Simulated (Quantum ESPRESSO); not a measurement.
# CsBr (Pm-3m): the LO frequency by hand

Wanted: the LO mode of CsBr (Pm-3m) from the TO mode and the field response.

Method: DFT LDA, scalar-relativistic, plane waves, PseudoDojo norm-conserving pseudopotentials, in Quantum ESPRESSO 7.5.

The database entry behind the starting cell differs from later determinations by our own check (0.1 to 0.3 % short, probably kX units), so it need not match the best structure at ambient conditions.

## (1) The relaxed structure

It takes space group Pm-3m (No. 221, cubic). Conventional cell: a = 4.122 Å, b = 4.122 Å, c = 4.122 Å, α = 90.00°, β = 90.00°, γ = 90.00°. Cs has 8 Br at 3.57 Å nearest. Br has 8 Cs at 3.57 Å nearest. Farther neighbours and most contacts between anions are not listed.

This is the cell after its relaxation at this level of theory, not the database cell from which that began.

## (2) What the response run gave

A linear-response run on the relaxed cell, with the response to an electric field; only its zone-centre results are used. Cutoff 36 Ry, k mesh 6×6×6.

Log:

```text
[banners, grids, parts of the stress and lines that vanish by symmetry left out]
Program PHONON v.7.5
     Reading xml data from directory:

[...]
Exchange-correlation= PW
                           (   1   4   0   0   0   0   0)
[...]
kinetic-energy cut-off    =      36.0000  Ry
     charge density cut-off    =     144.0000  Ry
     convergence threshold     =      1.0E-18
[...]
Exchange-correlation= PW
                           (   1   4   0   0   0   0   0)
[...]
q = (   0.0000000   0.0000000   0.0000000 )
     49 Sym.Ops. (with q -> -q+G )
     G cutoff =  221.3008  (  13805 G-vectors)     FFT grid: ( 30, 30, 30)
     number of k points=    20
[...]
Mode symmetry, O_h (m-3m)  point group:
[...]
Dielectric constant
[...]
End of electric fields calculation
          Dielectric constant in cartesian axis
          (       3.420265027       0.000000000       0.000000000 )
          (       0.000000000       3.420265027       0.000000000 )
          (       0.000000000       0.000000000       3.420265027 )
          Effective charges (d Force / dE) in cartesian axis without acoustic sum rule applied (asr)
           atom    1  Cs    Mean Z*:        1.33119
      Ex  (        1.33119        0.00000        0.00000 )
      Ey  (        0.00000        1.33119        0.00000 )
      Ez  (        0.00000        0.00000        1.33119 )
           atom    2  Br    Mean Z*:       -1.33715
      Ex  (       -1.33715        0.00000        0.00000 )
      Ey  (        0.00000       -1.33715        0.00000 )
      Ez  (        0.00000        0.00000       -1.33715 )
          Effective charges Sum: Mean:       -0.00596
[...]
Effective charges (d Force / dE) in cartesian axis with asr applied:
           atom    1  Cs    Mean Z*:        1.33417
[...]
atom    2  Br    Mean Z*:       -1.33417
[...]
Representation #   1 modes #   1   2   3
[...]
End of self-consistent calculation
     Convergence has been achieved
     Representation #   2 modes #   4   5   6
[...]
End of self-consistent calculation
     Convergence has been achieved
[...]
Dielectric constant in cartesian axis
          (       3.420265027       0.000000000       0.000000000 )
          (       0.000000000       3.420265027       0.000000000 )
          (       0.000000000       0.000000000       3.420265027 )
          Effective charges (d Force / dE) in cartesian axis without acoustic sum rule applied (asr)
           atom    1  Cs    Mean Z*:        1.33119
      Ex  (        1.33119        0.00000        0.00000 )
      Ey  (        0.00000        1.33119        0.00000 )
      Ez  (        0.00000        0.00000        1.33119 )
           atom    2  Br    Mean Z*:       -1.33715
      Ex  (       -1.33715        0.00000        0.00000 )
      Ey  (        0.00000       -1.33715        0.00000 )
      Ez  (        0.00000        0.00000       -1.33715 )
          Effective charges Sum: Mean:       -0.00596
[...]
Effective charges (d Force / dE) in cartesian axis with asr applied:
           atom    1  Cs    Mean Z*:        1.33417
[...]
atom    2  Br    Mean Z*:       -1.33417
[...]
q = (    0.000000000   0.000000000   0.000000000 )
[...]
freq (    1) =       0.013283 [THz] =       0.443062 [cm-1]
     freq (    2) =       0.013283 [THz] =       0.443062 [cm-1]
     freq (    3) =       0.013283 [THz] =       0.443062 [cm-1]
     freq (    4) =       2.512616 [THz] =      83.811853 [cm-1]
     freq (    5) =       2.512616 [THz] =      83.811853 [cm-1]
     freq (    6) =       2.512616 [THz] =      83.811853 [cm-1]
[...]
Mode symmetry, O_h (m-3m)  point group:
     freq (   1-   3) =          0.4  [cm-1]   --> T_1u G_15  G_4- I
     freq (   4-   6) =         83.8  [cm-1]   --> T_1u G_15  G_4- I

   JOB DONE.
```

```
                       quantity    value
             cell volume Ω (Å³)   70.028
                 mass of Cs (u)  132.905
                 mass of Br (u)   79.904
     Born charge of Cs, raw (e)    1.331
     Born charge of Br, raw (e)   -1.337
                             ε∞    3.420
ω(TO) after the sum rule (cm⁻¹)     83.8
```

## (3) The calculation

The charges must sum to zero over the cell; taking off their mean, -0.003 e, leaves Z* = 1.334 e on Cs. In the polar mode Cs moves against Br, so the reduced mass is μ = 132.91 × 79.90 / 212.81 = 49.902 u.

A longitudinal wave builds up a field that adds to the restoring force: ω(LO)² = ω(TO)² + 4π Z*² / (μ Ω ε∞), in Hartree atomic units. With μ = 90966 electron masses and Ω = 472.57 bohr³ the second term is 1.5214e-07 Ha², or 7328 cm⁻² (1 Ha = 219474.6 cm⁻¹).

So ω(LO) = √(7024 + 7328) = 119.8 cm⁻¹, and by the Lyddane-Sachs-Teller relation ε₀ = ε∞ (ω(LO)/ω(TO))² = 6.99.

## (4) Check against the program

The analysis program adds the same non-analytic term to the full matrix, here for q along (1 0 0).

Log:

```text
[banner, memory and clock lines left out]
Program DYNMAT v.7.5

     Reading Dynamical Matrix from file g.dyn
     ...Force constants read
     ...epsilon and Z* read

     Polarizability (A^3 units)
     multiply by 0.553478 for Clausius-Mossotti correction
        13.487356    0.000000    0.000000
         0.000000   13.487356    0.000000
         0.000000    0.000000   13.487356

     IR activities are in (D/A)^2/amu units

# mode   [cm-1]    [THz]      IR
    1     -0.00   -0.0000    0.0000
    2     -0.00   -0.0000    0.0000
    3      0.00    0.0000    0.0000
    4     83.81    2.5126    0.8229
    5     83.81    2.5126    0.8229
    6    119.80    3.5916    0.8229
```

ε₀ comes from the program's run without a direction of q.

| quantity | by hand | program |
| --- | --- | --- |
| ω(LO) (cm⁻¹) | 119.8 | 119.8 |
| ε₀ | 6.99 | 6.99 |

## (5) Summary of results

```
TO mode                    : 83.81 cm⁻¹
LO mode                    : 119.8 cm⁻¹
static dielectric constant : 6.988
```

In words: The LO mode of CsBr (Pm-3m) lies at 120 cm⁻¹, 36 cm⁻¹ above the TO mode; the formula meets the program within 0.1 cm⁻¹, as it must for a cubic crystal with one polar mode. ω(LO)² − ω(TO)² goes with Z*²/ε∞: an error of 5 % in ε∞ would move the LO mode by 1.5 cm⁻¹, and semilocal functionals tend to overestimate ε∞. These are harmonic values at zero temperature, at the volume of this functional, for the structure held cubic; stability elsewhere in the zone is no part of this calculation.

Measured cost of this study's runs, whether or not they are used above (LDA, CsBr, 2 atoms, k-mesh 6×6×6, cutoff 36 Ry), on shared hosts:

| program | run | hardware | runs | wall time |
| --- | --- | --- | --- | --- |
| Quantum ESPRESSO's pw.x | SCF | 4 MPI ranks of Arm Neoverse V2 | 1 | 2.2 s |
| Quantum ESPRESSO's ph.x | phonons by linear response | 4 MPI ranks of Arm Neoverse V2 | 1 | 21 s |
| Quantum ESPRESSO's dynmat.x | zone-centre modes, IR and Raman | 1 thread of Arm Neoverse V2 | 2 | 0.47 s each |

Each time is that of one step. Some steps read the files of earlier runs, which need not all be listed here.

[Host names and launcher messages were left out of these logs when they were recorded.]

[Logs are printed without paths, hosts, clocks, repeated set-up lines and the standing remarks that a program may print on its own settings, such as how far it seeks lower states.]

[Hosts, paths, dates, database ids (printed as entryN), source tags and the programs' standing remarks are cut or masked in the printed files.]
